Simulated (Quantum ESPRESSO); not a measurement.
**YbMg2Bi2 (P-3m1): zone-centre phonons**

Which modes does YbMg2Bi2 (P-3m1) have at the zone centre?

Main program and level: Quantum ESPRESSO 7.5; DFT LDA, scalar-relativistic, plane waves, JTH PAW pseudopotentials.

### Step 1. The structure

It takes space group P-3m1 (No. 164, trigonal). The conventional cell has a = 4.726 Å, b = 4.726 Å, c = 7.645 Å, α = 90.00°, β = 90.00°, γ = 120.00°. Nearest to Yb lie 6 Bi at 3.29 Å. Nearest to Mg lie 4 Bi at 2.90 to 2.98 Å. Bi has 4 Mg at 2.90 to 2.98 Å and 3 Yb at 3.29 Å nearest. Farther neighbours are not listed.

Coordinates:

```
CELL_PARAMETERS angstrom
4.72580 0.00000 0.00000
-2.36290 4.09266 0.00000
0.00000 0.00000 7.64530
ATOMIC_POSITIONS crystal
Yb 0.00000 0.00000 0.00000
Mg 0.66667 0.33333 0.63080
Mg 0.33333 0.66667 0.36920
Bi 0.66667 0.33333 0.24119
Bi 0.33333 0.66667 0.75881
```

### Step 2. A probe with smearing

A cheap run with smearing and empty bands tells whether the crystal has a gap, which decides between fixed occupations and smearing later on.

probe.in reads:

```
 &control
    calculation='scf',
    prefix='x',
    outdir='./tmp',
    pseudo_dir='./pseudo',
    tprnfor=.true.,
    tstress=.true.,
    verbosity='high',
 /
 &system
    ibrav=4,
    celldm(1)=8.93046772,
    celldm(3)=1.617779,
    nat=5,
    ntyp=3,
    ecutwfc=50.0,
    ecutrho=250.0,
    occupations='smearing',
    smearing='gaussian',
    degauss=0.01,
 /
 &electrons
    conv_thr=1.0d-07,
    mixing_beta=0.7,
    electron_maxstep=100,
 /
ATOMIC_SPECIES
 Yb    173.0540  Yb.upf
 Mg     24.3050  Mg.upf
 Bi    208.9804  Bi.upf
ATOMIC_POSITIONS crystal
 Yb     0.000000000   0.000000000   0.000000000
 Mg     0.666666667   0.333333333   0.630800000
 Mg     0.333333333   0.666666667   0.369200000
 Bi     0.666666667   0.333333333   0.241190000
 Bi     0.333333333   0.666666667   0.758810000
K_POINTS automatic
 6 6 4 0 0 0
```

The run is started by

```
> OMP_NUM_THREADS=1 mpirun -n 8 pw.x -nk 8 -in probe.in > probe.out
```

Output:

```text
[banners, grids, parts of the stress and lines that vanish by symmetry left out]
Program PWSCF v.7.5
     file Yb.upf: wavefunction(s)  5S 6S 5P 0P 5D 0D 4F 0F renormalized
     file Mg.upf: wavefunction(s)  3P renormalized
[...]
kinetic-energy cutoff     =      50.0000  Ry
     charge density cutoff     =     250.0000  Ry
     scf convergence threshold =      1.0E-07
[...]
Exchange-correlation= SLA PW NOGX NOGC
                           (   1   4   0   0   0   0   0)
[...]
12 Sym. Ops., with inversion, found
[...]
(     0          1          0      )
                  (     0          0          1      )
[...]
(  0.0000000  1.0000000  0.0000000 )
                  (  0.0000000  0.0000000  1.0000000 )
[...]
(    -1         -1          0      )
[...]
number of k points=    24  Gaussian smearing, width (Ry)=  0.0100
[...]
c_bands:  2 eigenvalues not converged
[...]
End of self-consistent calculation
[...]
the Fermi energy is     9.8197 ev
!    total energy              =   -3040.84264336 Ry
[...]
convergence has been achieved in  31 iterations
[...]
atom    1 type  1   force =     0.00000000    0.00000000    0.00000000
     atom    2 type  2   force =    -0.00000000   -0.00000000    0.00112650
     atom    3 type  2   force =     0.00000000    0.00000000   -0.00112650
     atom    4 type  3   force =     0.00000000    0.00000000   -0.00764998
     atom    5 type  3   force =     0.00000000    0.00000000    0.00764998
[...]
Total force =     0.010935     Total SCF correction =     0.000042
[...]
total   stress  (Ry/bohr**3)                   (kbar)     P=      -20.67
[...]
XML data file, charge density, pseudopotentials, collected wavefunctions

   JOB DONE.
```

It took 51 s on 8 MPI ranks of Intel Xeon Platinum 8488C (Sapphire Rapids), shared host.

Numbers from this step:

| Item | Value |
| --- | --- |
| volume per atom | 29.57 Å³ |
| pressure | -2.067 GPa |
| gap on the k-mesh | 0 eV |

No gap opens on this mesh, so smearing is kept; the start stands at -2.1 GPa.

### Step 3. Relaxing the cell and atoms

Frequencies change by per cents with a per cent of volume, so the structure is first brought to rest at this level of theory.

relax.in reads:

```
 &control
    calculation='vc-relax',
    prefix='x',
    outdir='./tmp',
    pseudo_dir='./pseudo',
    tprnfor=.true.,
    tstress=.true.,
    forc_conv_thr=2.0d-05,
    etot_conv_thr=1.0d-07,
    nstep=40,
 /
 &system
    ibrav=4,
    celldm(1)=8.93046772,
    celldm(3)=1.617779,
    nat=5,
    ntyp=3,
    ecutwfc=60,
    ecutrho=300.0,
    occupations='smearing',
    smearing='mv',
    degauss=0.02,
 /
 &electrons
    conv_thr=1.0d-11,
    mixing_beta=0.7,
    electron_maxstep=100,
 /
 &ions
 /
 &cell
    press_conv_thr=0.2,
 /
ATOMIC_SPECIES
 Yb    173.0540  Yb.upf
 Mg     24.3050  Mg.upf
 Bi    208.9804  Bi.upf
ATOMIC_POSITIONS crystal
 Yb     0.000000000   0.000000000   0.000000000
 Mg     0.666666667   0.333333333   0.630800000
 Mg     0.333333333   0.666666667   0.369200000
 Bi     0.666666667   0.333333333   0.241190000
 Bi     0.333333333   0.666666667   0.758810000
K_POINTS automatic
 6 6 2 0 0 0
```

The run is started by

```
> OMP_NUM_THREADS=1 mpirun -n 8 pw.x -nk 8 -in relax.in > relax.out
```

Output:

```text
[banners, grids, parts of the stress and lines that vanish by symmetry left out]
[banner, memory and clock lines left out]
Program PWSCF v.7.5

[...]
kinetic-energy cutoff     =      60.0000  Ry
     charge density cutoff     =     300.0000  Ry
     scf convergence threshold =      1.0E-11
[...]
energy convergence thresh.=      1.0E-07
     force convergence thresh. =      2.0E-05
     press convergence thresh. =      2.0E-01
     Exchange-correlation= SLA PW NOGX NOGC
                           (   1   4   0   0   0   0   0)
[...]
12 Sym. Ops., with inversion, found
[...]
number of k points=    14  Marzari-Vanderbilt smearing, width (Ry)=  0.0200
[...]
End of self-consistent calculation
[...]
the Fermi energy is     9.7863 ev
!    total energy              =   -3040.82420256 Ry
[...]
convergence has been achieved in  43 iterations
[...]
atom    1 type  1   force =    -0.00000000    0.00000000    0.00000000
     atom    2 type  2   force =     0.00000000    0.00000000    0.00107211
     atom    3 type  2   force =     0.00000000    0.00000000   -0.00107211
     atom    4 type  3   force =    -0.00000000   -0.00000000   -0.00798871
     atom    5 type  3   force =    -0.00000000   -0.00000000    0.00798871
     Total force =     0.011399     Total SCF correction =     0.000002
[...]
total   stress  (Ry/bohr**3)                   (kbar)     P=      -20.49
[...]
number of bfgs steps    =   0
[...]
CELL_PARAMETERS (alat=  8.93046772)
[...]
ATOMIC_POSITIONS (crystal)
Yb              -0.0000000000        0.0000000000        0.0000000000
Mg               0.6666666670        0.3333333330        0.6308742069
Mg               0.3333333330        0.6666666670        0.3691257931
Bi               0.6666666670        0.3333333330        0.2406370536
[...]
New effective cutoffs (rho, wfc):  302.12   60.51
[...]
c_bands:  2 eigenvalues not converged
     c_bands:  3 eigenvalues not converged
[...]
c_bands:  2 eigenvalues not converged
     c_bands:  2 eigenvalues not converged
[...]
End of self-consistent calculation
[...]
the Fermi energy is     9.9213 ev
!    total energy              =   -3040.82569681 Ry
[...]
convergence has been achieved in  77 iterations
[...]
atom    1 type  1   force =     0.00000000    0.00000000    0.00000000
     atom    2 type  2   force =     0.00000000    0.00000000    0.00109409
     atom    3 type  2   force =     0.00000000    0.00000000   -0.00109409
     atom    4 type  3   force =     0.00000000    0.00000000   -0.00802718
     atom    5 type  3   force =    -0.00000000    0.00000000    0.00802718
     Total force =     0.011457     Total SCF correction =     0.000001
[...]
total   stress  (Ry/bohr**3)                   (kbar)     P=      -16.82
[...]
number of bfgs steps    =   1
[...]
WARNING: bfgs curvature condition failed, Theta= 0.958
[...]
CELL_PARAMETERS (alat=  8.93046772)
[...]
ATOMIC_POSITIONS (crystal)
[...]
New effective cutoffs (rho, wfc):  305.81   61.29
[...]
End of self-consistent calculation
[...]
the Fermi energy is    10.1196 ev
!    total energy              =   -3040.82742315 Ry
[...]
convergence has been achieved in  57 iterations
[...]
atom    1 type  1   force =    -0.00000000    0.00000000   -0.00000000
     atom    2 type  2   force =    -0.00000000   -0.00000000    0.00111707
     atom    3 type  2   force =     0.00000000    0.00000000   -0.00111707
     atom    4 type  3   force =     0.00000000    0.00000000   -0.00780077
     atom    5 type  3   force =    -0.00000000   -0.00000000    0.00780077
     Total force =     0.011144     Total SCF correction =     0.000003
[...]
total   stress  (Ry/bohr**3)                   (kbar)     P=      -11.37
[...]
number of bfgs steps    =   2
[...]
CELL_PARAMETERS (alat=  8.93046772)
[...]
ATOMIC_POSITIONS (crystal)
[...]
New effective cutoffs (rho, wfc):  311.39   62.51
[...]
End of self-consistent calculation
[...]
the Fermi energy is    10.4083 ev
!    total energy              =   -3040.82896319 Ry
[...]
convergence has been achieved in  69 iterations
[...]
atom    1 type  1   force =     0.00000000   -0.00000000   -0.00000000
     atom    2 type  2   force =    -0.00000000   -0.00000000    0.00113579
     atom    3 type  2   force =    -0.00000000   -0.00000000   -0.00113579
     atom    4 type  3   force =     0.00000000    0.00000000   -0.00689543
     atom    5 type  3   force =    -0.00000000   -0.00000000    0.00689543
     Total force =     0.009883     Total SCF correction =     0.000001
[...]
total   stress  (Ry/bohr**3)                   (kbar)     P=       -3.25
[...]
number of bfgs steps    =   3
[...]
CELL_PARAMETERS (alat=  8.93046772)
[...]
ATOMIC_POSITIONS (crystal)
[...]
Bi               0.6666666670        0.3333333330        0.2362163854
Bi               0.3333333330        0.6666666670        0.7637836146
[...]
New effective cutoffs (rho, wfc):  316.35   63.57
[...]
c_bands:  1 eigenvalues not converged
     c_bands:  1 eigenvalues not converged
[...]
End of self-consistent calculation
     convergence NOT achieved after 100 iterations: stopping
     Writing config to output data dir ./tmp/x.save/ :
     XML data file, charge density


[key lines of the parts left out:]
total energy              =   -3040.84116305 Ry
```

It took 7.8 min on 8 MPI ranks.

The estimated accuracy by cycle runs 4e+00, 1e+03, 6e+01, ..., 1e+01, 3e+01, 2e+01 eV.

The run stopped without converging.

### Step 4. Summary of results

| Property | Result |
| --- | --- |
| last step | not converged |

What this shows: The chain ended before any phonons were found, so nothing is said of the vibrations.

[Host names and launcher messages were left out of these logs when they were recorded.]

[Logs are printed without paths, hosts, clocks, repeated set-up lines and the standing remarks that a program may print on its own settings, such as how far it seeks lower states.]

[Hosts, paths, dates, database ids (printed as entryN), source tags and the programs' standing remarks are cut or masked in the printed files.]
